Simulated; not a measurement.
## CdS (Greenockite, P6_3mc): modes against biaxial strain in the (0001) plane, that of a and b

Aim: how do the optical modes of CdS (Greenockite, P6_3mc) shift and split under this strain?

Main program and level: unnamed code; DFT LDA, scalar-relativistic, plane waves, PAW; PAW set soft_1.

This is a report of a sequence of runs, with most program output left out.

The database entry behind the starting cell differs from later determinations by our own check (about 0.35 % long), so it need not match the best structure at ambient conditions.

### 1. Set-up

Symmetry: P6_3mc, No. 186, hexagonal system. The conventional cell has a = 4.150 Å, b = 4.150 Å, c = 6.737 Å, α = 90.00°, β = 90.00°, γ = 120.00°. Nearest to S lie 4 Cd at 2.53 to 2.54 Å. Nearest to Cd lie 4 S at 2.53 to 2.54 Å. Farther neighbours and most contacts between anions are not listed.

Coordinates:

```cif
data_structure
_symmetry_space_group_name_H-M 'P 1'
_symmetry_Int_Tables_number 1
_cell_length_a 4.1500
_cell_length_b 4.1500
_cell_length_c 6.7370
_cell_angle_alpha 90.000
_cell_angle_beta 90.000
_cell_angle_gamma 120.000
_cell_volume 100.48
loop_
_atom_site_label
_atom_site_type_symbol
_atom_site_fract_x
_atom_site_fract_y
_atom_site_fract_z
_atom_site_occupancy
S1 S 0.33333 0.66667 0.37500 1
S2 S 0.66667 0.33333 0.87500 1
Cd3 Cd 0.33333 0.66667 0.00000 1
Cd4 Cd 0.66667 0.33333 0.50000 1
```

### 2. Bringing the structure to rest

The cell and atoms are relaxed, since residual forces and stress would shift the frequencies.

Input file input.yaml:

```yaml
crystal:
  lattice:
    - [4.15, 0.0, 0.0]
    - [-2.075, 3.5940054257, 0.0]
    - [0.0, 0.0, 6.737]
  atoms:
    - { symbol: S, position: [0.33333333, 0.66666667, 0.375] }
    - { symbol: S, position: [0.66666667, 0.33333333, 0.875] }
    - { symbol: Cd, position: [0.33333333, 0.66666667, 0.0] }
    - { symbol: Cd, position: [0.66666667, 0.33333333, 0.5] }
kpoints:
  mp_grid: { grid: [9, 9, 4] }
hamiltonian:
  xc: lda
  pseudopotentials: { kind: paw, paw: { folder: soft_1 }, xc_functional: pbe }
scf:
  occupations: { method: gaussian, width: 0.02 }
output:
  forces: true
  stress: true
  eigenvalues: true
relax:
  adjacent_minimum: "off"
  f_tol: 0.005
  max_steps: 80
  cell: { stress_tol: 0.05 }
```

Started as:

```bash
> dft run input.yaml --threads 8 --pin off --max-ram 16384MiB --backend cpu --events-out ev --progress --plain --runs-dir out
```

The job ended after 13 s (8 threads of Arm Neoverse N1, shared host; peak memory 0.49 GiB).

Relaxation path:

| step | energy less that of the first step (eV) | largest force component (eV/Å) | pressure (GPa) | volume (Å³) |
| --- | --- | --- | --- | --- |
| 1 | 0.0000 | 0.0617 | -3.11 | 100.48 |
| 2 | -0.0531 | 0.0156 | 0.24 | 95.08 |
| 3 | -0.0533 | 0.0059 | -0.02 | 95.44 |
| 4 | -0.0534 | 0.0001 | 0.00 | 95.42 |
| 5* | -0.0526 | 0.0001 | 0.00 | 95.42 |

Relaxation steps marked * repeat the geometry before them on a plane-wave basis chosen anew for their cell, so energy and pressure can jump there.

The run keeps the 12 symmetry operations that it works with, so distortions that break them were not tested.

| conventional cell, symmetrised | before | after | change |
| --- | --- | --- | --- |
| a (Å) | 4.150 | 4.074 | -1.8 % |
| b (Å) | 4.150 | 4.074 | -1.8 % |
| c (Å) | 6.737 | 6.639 | -1.5 % |
| volume (Å³/atom) | 25.12 | 23.85 | -5.0 % |

This step gave:

* pressure: -0.001776 GPa
* gap on the k-mesh: 1.026 eV
* volume per atom: 23.85 Å³

In this step the volume went from 25.12 to 23.85 Å³/atom.

### 3. Tight relaxation

A first tight relaxation and response on 9×9×4 k points, not shown, drew a warning on the mesh, so the tight relaxation is repeated on 15×15×8 points.

input.yaml, the sections that differ from step 2:

```yaml
crystal:
  lattice:
    - [4.0738438776, 0.0, 0.0]
    - [-2.0369219388, 3.5280522891, 0.0]
    - [0.0, 0.0, 6.6387624485]
  atoms:
    - { symbol: S, position: [0.3333333333, 0.6666666667, 0.3755358143] }
    - { symbol: S, position: [0.6666666667, 0.3333333333, 0.8755358143] }
    - { symbol: Cd, position: [0.3333333333, 0.6666666667, -0.0005358143] }
    - { symbol: Cd, position: [0.6666666667, 0.3333333333, 0.4994641857] }
kpoints:
  mp_grid: { grid: [15, 15, 8] }
scf:
  occupations: { method: fixed }
relax:
  adjacent_minimum: "off"
  f_tol: 0.001
  max_steps: 60
  cell: { stress_tol: 0.01 }
# hamiltonian, output: as in step 2
```

Wall time 19 s (8 threads); peak memory 0.65 GiB.

Little changed from the start: no atom moved by 0.005 Å and no cell edge by 0.1 %.

This step gave:

| Quantity | Value |
| --- | --- |
| pressure | -5.18e-4 GPa |

The largest force component left is 0.11 meV/Å and the pressure is -0.001 GPa, within the tolerances set. The cell now holds 23.85 Å³/atom.

### 4. Zone-centre response at rest

The modes at rest are the reference of the series, and the response to a field gives the dielectric tensor and the Born charges.

Changes to input.yaml since step 3:

```diff
@@ -18,9 +18,6 @@
 output:
-  forces: true
-  stress: true
   eigenvalues: true
-relax:
-  adjacent_minimum: "off"
-  f_tol: 0.001
-  max_steps: 60
-  cell: { stress_tol: 0.01 }
+phonons:
+  method: dfpt
+  dielectric: true
+  rigid_motions: translations
```

Run time: 6.1 min. Hardware: 8 threads; peak memory 5.1 GiB.

This step gave:

```yaml
sum_rule_residual_before_enforcement: 1.16e-4 eV/Å²
miss_of_the_charge_sum_rule: 8.81e-4 e
estimated_error_of_the_dielectric_tensor: 0.01845
estimated_error_of_the_born_charges: 0.02215 e
point_group: 6mm
highest_optical_mode_at_the_zone_centre_no_lo_to_term: 306.8 cm⁻¹
lowest_optical_zone_centre_mode: 42.02 cm⁻¹
mean_high_frequency_dielectric_constant: 6.439
largest_born_charge_third_of_the_trace: -2.096 e
mean_static_dielectric_constant: 9.467
top_of_the_zone_centre_spectrum_with_the_field: 306.8 cm⁻¹
```

Without the LO-TO term. Patterns of degenerate modes are one choice out of their space. Modes at Γ, with each element's share of the kinetic energy:

| mode | frequency (cm⁻¹) | symmetry | S % | Cd % |
| --- | --- | --- | --- | --- |
| 1 | 0.0 | acoustic | 22 | 78 |
| 2 | 0.0 | acoustic | 22 | 78 |
| 3 | 0.0 | acoustic | 22 | 78 |
| 4 | 42.0 | E2 | 17 | 83 |
| 5 | 42.0 | E2 | 17 | 83 |
| 6 | 136.9 | B1 | 3 | 97 |
| 7 | 240.6 | A1 | 78 | 22 |
| 8 | 247.6 | E1 | 78 | 22 |
| 9 | 247.6 | E1 | 78 | 22 |
| 10 | 260.7 | E2 | 83 | 17 |
| 11 | 260.7 | E2 | 83 | 17 |
| 12 | 306.8 | B1 | 97 | 3 |

Displacements in mode 4 (42.0 cm⁻¹), the largest set to 1:
```
S1   0.01  0.86  0.00
S2  -0.01 -0.86  0.00
Cd3 -0.01 -1.00  0.00
Cd4  0.01  1.00  0.00
```

Displacements in mode 6 (136.9 cm⁻¹), the largest set to 1:
```
S1   0.00  0.00  0.33
S2   0.00  0.00 -0.33
Cd3  0.00  0.00  1.00
Cd4  0.00  0.00 -1.00
```

Optical modes at the zone centre, without and with the macroscopic field of the longitudinal modes; each column is sorted by frequency, so a row need not hold one and the same mode. Modes with and without the field, by row:

| rank among optical modes | no field (cm⁻¹) | q along (1, 0, 0) (cm⁻¹) | q along (0, 0, 1) (cm⁻¹) |
| --- | --- | --- | --- |
| 1 | 42 | 42 | 42 |
| 2 | 42 | 42 | 42 |
| 3 | 136.9 | 136.9 | 136.9 |
| 4 | 240.6 | 240.6 | 247.6 |
| 5 | 247.6 | 247.6 | 247.6 |
| 6 | 247.6 | 260.7 | 260.7 |
| 7 | 260.7 | 260.7 | 260.7 |
| 8 | 260.7 | 298 | 295.9 |
| 9 | 306.8 | 306.8 | 306.8 |

Born charge (rows field, columns displacement) (e), principal values of the symmetric part by kind of site:

| atom | atoms with these values | low | middle | high | mean |
| --- | --- | --- | --- | --- | --- |
| S1 | 2 | -2.16 | -2.06 | -2.06 | -2.10 |
| Cd3 | 2 | 2.06 | 2.06 | 2.16 | 2.10 |

In full for Cd3:

```
2.06 0.00 0.00
0.00 2.06 0.00
0.00 0.00 2.16
```

High-frequency dielectric tensor:

```
6.41 0.00 0.00
0.00 6.41 0.00
0.00 0.00 6.50
```

Static dielectric tensor (ions relaxed, fixed cell):

```
9.28 0.00 0.00
0.00 9.28 0.00
0.00 0.00 9.84
```

Transverse modes. Infrared lines, with heights relative to the strongest:

| position (cm⁻¹) | label | relative intensity |
| --- | --- | --- |
| 42 | E2 | 0.0 |
| 137 | B1 | 0.0 |
| 241 | A1 | 55 |
| 248 | E1 | 100 |
| 261 | E2 | 0.0 |
| 307 | B1 | 0.0 |

Before it was imposed, the acoustic sum rule was missed by 1.2e-4 eV/Å² and the charge sum rule by 8.8e-4 e. Small misses are needed for a sound result but don't prove that mesh and cutoff are converged. The lowest optical mode is real, 42.0 cm⁻¹.

The log warns of the k mesh: “the force constants stand on the 15×15×8 k-mesh, whose period is 11.82 times the interband length at k = (0.0000, 0.0000, 0.0000), direct gap 1.026 eV, under 14: take them and everything formed from them as unconverged”. So the frequencies of this run count as unconverged too.

### 5. Relaxation of a member: biaxial strain of +4 % in the (0001) plane, that of a and b

The cell takes a biaxial strain of +4 % in the (0001) plane, that of a and b. The strained lengths are held, while the rest of the cell and the atoms relax.

Input file input.yaml:

```yaml
crystal:
  lattice:
    - [4.2367976328, 0.0, 0.0]
    - [-2.1183988164, 3.6691743807, 0.0]
    - [0.0, 0.0, 6.4428932735]
  atoms:
    - { symbol: S, position: [0.3333333333, 0.6666666667, 0.382669504] }
    - { symbol: S, position: [0.6666666667, 0.3333333333, 0.882669504] }
    - { symbol: Cd, position: [0.3333333333, 0.6666666667, -0.007669504] }
    - { symbol: Cd, position: [0.6666666667, 0.3333333333, 0.492330496] }
kpoints:
  mp_grid: { grid: [15, 15, 8] }
hamiltonian:
  xc: lda
  pseudopotentials: { kind: paw, paw: { folder: soft_1 }, xc_functional: pbe }
scf:
  occupations: { method: gaussian, width: 0.02 }
output:
  forces: true
  stress: true
  eigenvalues: true
relax:
  adjacent_minimum: "off"
  f_tol: 0.001
  max_steps: 60
  cell: { stress_tol: 0.01, fix: [a, b, gamma] }
```

Elapsed: 45 s, on 8 threads; peak memory 0.68 GiB; 5.8 min of CPU time.

Relaxation path:

| step | energy less that of the first step (eV) | largest force component (eV/Å) | pressure (GPa) | volume (Å³) |
| --- | --- | --- | --- | --- |
| 1 | 0.0000 | 0.0495 | -3.01 | 100.16 |
| 2 | -0.0029 | 0.0358 | -2.62 | 99.33 |
| 3 | -0.0033 | 0.0088 | -2.52 | 99.10 |
| 4 | -0.0033 | 0.0001 | -2.53 | 99.10 |
| 5* | -0.0032 | 0.0001 | -2.53 | 99.10 |

Relaxation steps marked * repeat the geometry before them on a plane-wave basis chosen anew for their cell, so energy and pressure can jump there.

Forces are held to the 12 operations that the run works with; a distortion that breaks them can't arise in this run.

| conventional cell, symmetrised | before | after | change |
| --- | --- | --- | --- |
| a (Å) | 4.237 | 4.237 | +0.0 % |
| b (Å) | 4.237 | 4.237 | +0.0 % |
| c (Å) | 6.443 | 6.375 | -1.1 % |
| volume (Å³/atom) | 25.04 | 24.77 | -1.1 % |

The atoms that moved most (Å, as changes of fractional coordinates times the final cell):

| atom | dx | dy | dz | length |
| --- | --- | --- | --- | --- |
| Cd4 | 0.000 | 0.000 | -0.016 | 0.016 |
| S1 | 0.000 | 0.000 | 0.016 | 0.016 |
| S2 | 0.000 | 0.000 | 0.016 | 0.016 |
| Cd3 | 0.000 | 0.000 | -0.016 | 0.016 |

Numbers from this step:

| Property | Result |
| --- | --- |
| pressure | -2.532 GPa |
| gap on the k-mesh | 0.9112 eV |
| volume per atom | 24.77 Å³ |

The largest force component left is 0.075 meV/Å.

### 6. Zone-centre modes of the member: biaxial strain of +4 % in the (0001) plane, that of a and b

The zone-centre modes follow for biaxial strain of +4 % in the (0001) plane, that of a and b, with the response to a field.

input.yaml, the sections that differ from step 5:

```yaml
crystal:
  lattice:
    - [4.2367976328, 0.0, 0.0]
    - [-2.1183988164, 3.6691743807, 0.0]
    - [0.0, 0.0, 6.3745031578]
  atoms:
    - { symbol: S, position: [0.3333333333, 0.6666666667, 0.385131821] }
    - { symbol: S, position: [0.6666666667, 0.3333333333, 0.885131821] }
    - { symbol: Cd, position: [0.3333333333, 0.6666666667, -0.010131821] }
    - { symbol: Cd, position: [0.6666666667, 0.3333333333, 0.489868179] }
scf:
  occupations: { method: fixed }
output:
  eigenvalues: true
phonons:
  method: dfpt
  dielectric: true
  rigid_motions: translations
# kpoints, hamiltonian: as in step 5
# relax: removed
```

The job ended after 6.7 min (8 threads; peak memory 5.3 GiB; 50 min of CPU time).

Numbers from this step:

```yaml
sum_rule_residual_before_enforcement: 6.97e-5 eV/Å²
miss_of_the_charge_sum_rule: 0.001870 e
estimated_error_of_the_dielectric_tensor: 0.02840
estimated_error_of_the_born_charges: 0.02301 e
highest_optical_mode_at_the_zone_centre_no_lo_to_term: 289.7 cm⁻¹
lowest_optical_zone_centre_mode: 45.52 cm⁻¹
mean_high_frequency_dielectric_constant: 6.581
largest_born_charge_third_of_the_trace: -2.175 e
mean_static_dielectric_constant: 10.32
top_of_the_zone_centre_spectrum_with_the_field: 289.7 cm⁻¹
```

Without the LO-TO term. Patterns of degenerate modes are one choice out of their space. The modes at Γ (shares of kinetic energy by element, %):

| mode | frequency (cm⁻¹) | symmetry | S % | Cd % |
| --- | --- | --- | --- | --- |
| 1 | 0.0 | acoustic | 22 | 78 |
| 2 | 0.0 | acoustic | 22 | 78 |
| 3 | 0.0 | acoustic | 22 | 78 |
| 4 | 45.5 | E2 | 16 | 84 |
| 5 | 45.5 | E2 | 16 | 84 |
| 6 | 121.2 | B1 | 4 | 96 |
| 7 | 218.3 | A1 | 78 | 22 |
| 8 | 227.5 | E1 | 78 | 22 |
| 9 | 227.5 | E1 | 78 | 22 |
| 10 | 241.7 | E2 | 84 | 16 |
| 11 | 241.7 | E2 | 84 | 16 |
| 12 | 289.7 | B1 | 96 | 4 |

Displacements in mode 5 (45.5 cm⁻¹), the largest set to 1:
```
S1  -0.03  0.83  0.00
S2   0.03 -0.83  0.00
Cd3  0.04 -1.00  0.00
Cd4 -0.04  1.00  0.00
```

Displacements in mode 12 (289.7 cm⁻¹), the largest set to 1:
```
S1   0.00  0.00  1.00
S2   0.00  0.00 -1.00
Cd3  0.00  0.00 -0.11
Cd4  0.00  0.00  0.11
```

Transverse modes. Infrared lines, with heights relative to the strongest:

| position (cm⁻¹) | label | relative intensity |
| --- | --- | --- |
| 46 | E2 | 0.0 |
| 121 | B1 | 0.0 |
| 218 | A1 | 49 |
| 228 | E1 | 100 |
| 242 | E2 | 0.0 |
| 290 | B1 | 0.0 |

Without the LO-TO term the lowest optical mode is real, 45.5 cm⁻¹, and the highest lies at 289.7 cm⁻¹.

The log warns of the k mesh: “the force constants stand on the 15×15×8 k-mesh, whose period is 10.95 times the interband length at k = (0.0000, 0.0000, 0.0000), direct gap 0.911 eV, under 14: take them and everything formed from them as unconverged”. So the frequencies of this run count as unconverged too.

### 7. Relaxation of a member: biaxial strain of -4 % in the (0001) plane, that of a and b

The cell takes a biaxial strain of -4 % in the (0001) plane, that of a and b. The strained lengths are held, while the rest of the cell and the atoms relax.

Input file input.yaml:

```yaml
crystal:
  lattice:
    - [3.9108901225, 0.0, 0.0]
    - [-1.9554450612, 3.3869301975, 0.0]
    - [0.0, 0.0, 6.8307875142]
  atoms:
    - { symbol: S, position: [0.3333333333, 0.6666666667, 0.3685320627] }
    - { symbol: S, position: [0.6666666667, 0.3333333333, 0.8685320627] }
    - { symbol: Cd, position: [0.3333333333, 0.6666666667, 0.0064679373] }
    - { symbol: Cd, position: [0.6666666667, 0.3333333333, 0.5064679373] }
kpoints:
  mp_grid: { grid: [15, 15, 8] }
hamiltonian:
  xc: lda
  pseudopotentials: { kind: paw, paw: { folder: soft_1 }, xc_functional: pbe }
scf:
  occupations: { method: gaussian, width: 0.02 }
output:
  forces: true
  stress: true
  eigenvalues: true
relax:
  adjacent_minimum: "off"
  f_tol: 0.001
  max_steps: 60
  cell: { stress_tol: 0.01, fix: [a, b, gamma] }
```

Run time: 38 s. Hardware: 8 threads; peak memory 0.65 GiB; 4.9 min of CPU time.

The steps of the relaxation:

| step | energy less that of the first step (eV) | largest force component (eV/Å) | pressure (GPa) | volume (Å³) |
| --- | --- | --- | --- | --- |
| 1 | 0.0000 | 0.1316 | 3.78 | 90.48 |
| 2 | -0.0050 | 0.0708 | 3.05 | 91.15 |
| 3 | -0.0058 | 0.0088 | 2.82 | 91.31 |
| 4 | -0.0058 | 0.0000 | 2.82 | 91.32 |
| 5* | -0.0060 | 0.0000 | 2.82 | 91.32 |

Relaxation steps marked * repeat the geometry before them on a plane-wave basis chosen anew for their cell, so energy and pressure can jump there.

Forces are held to the 12 operations that the run works with; a distortion that breaks them can't arise in this run.

| conventional cell, symmetrised | before | after | change |
| --- | --- | --- | --- |
| a (Å) | 3.911 | 3.911 | -0.0 % |
| b (Å) | 3.911 | 3.911 | -0.0 % |
| c (Å) | 6.831 | 6.894 | +0.9 % |
| volume (Å³/atom) | 22.62 | 22.83 | +0.9 % |

The atoms that moved most (Å, as changes of fractional coordinates times the final cell):

| atom | dx | dy | dz | length |
| --- | --- | --- | --- | --- |
| S1 | 0.000 | 0.000 | -0.016 | 0.016 |
| Cd4 | 0.000 | 0.000 | 0.016 | 0.016 |
| Cd3 | 0.000 | 0.000 | 0.016 | 0.016 |
| S2 | 0.000 | 0.000 | -0.016 | 0.016 |

Final coordinates:

```xyz
4
Lattice="3.9109 0.0000 0.0000 -1.9554 3.3869 0.0000 0.0000 0.0000 6.8942" Properties=species:S:1:pos:R:3 pbc="T T T"
S     0.0000    2.2580    2.5250
S     1.9554    1.1290    5.9721
Cd    0.0000    2.2580    0.0603
Cd    1.9554    1.1290    3.5074
```

This step gave:

```
pressure          : 2.819 GPa
gap on the k-mesh : 0.8680 eV
volume per atom   : 22.83 Å³
```

The largest force component left is 0.019 meV/Å.

[end of part 1 of 2]

[Logs are printed without paths, hosts, clocks, repeated set-up lines and the standing remarks that a program may print on its own settings, such as how far it seeks lower states.]

[Hosts, paths, dates, database ids (printed as entryN), source tags and the programs' standing remarks are cut or masked in the printed files.]
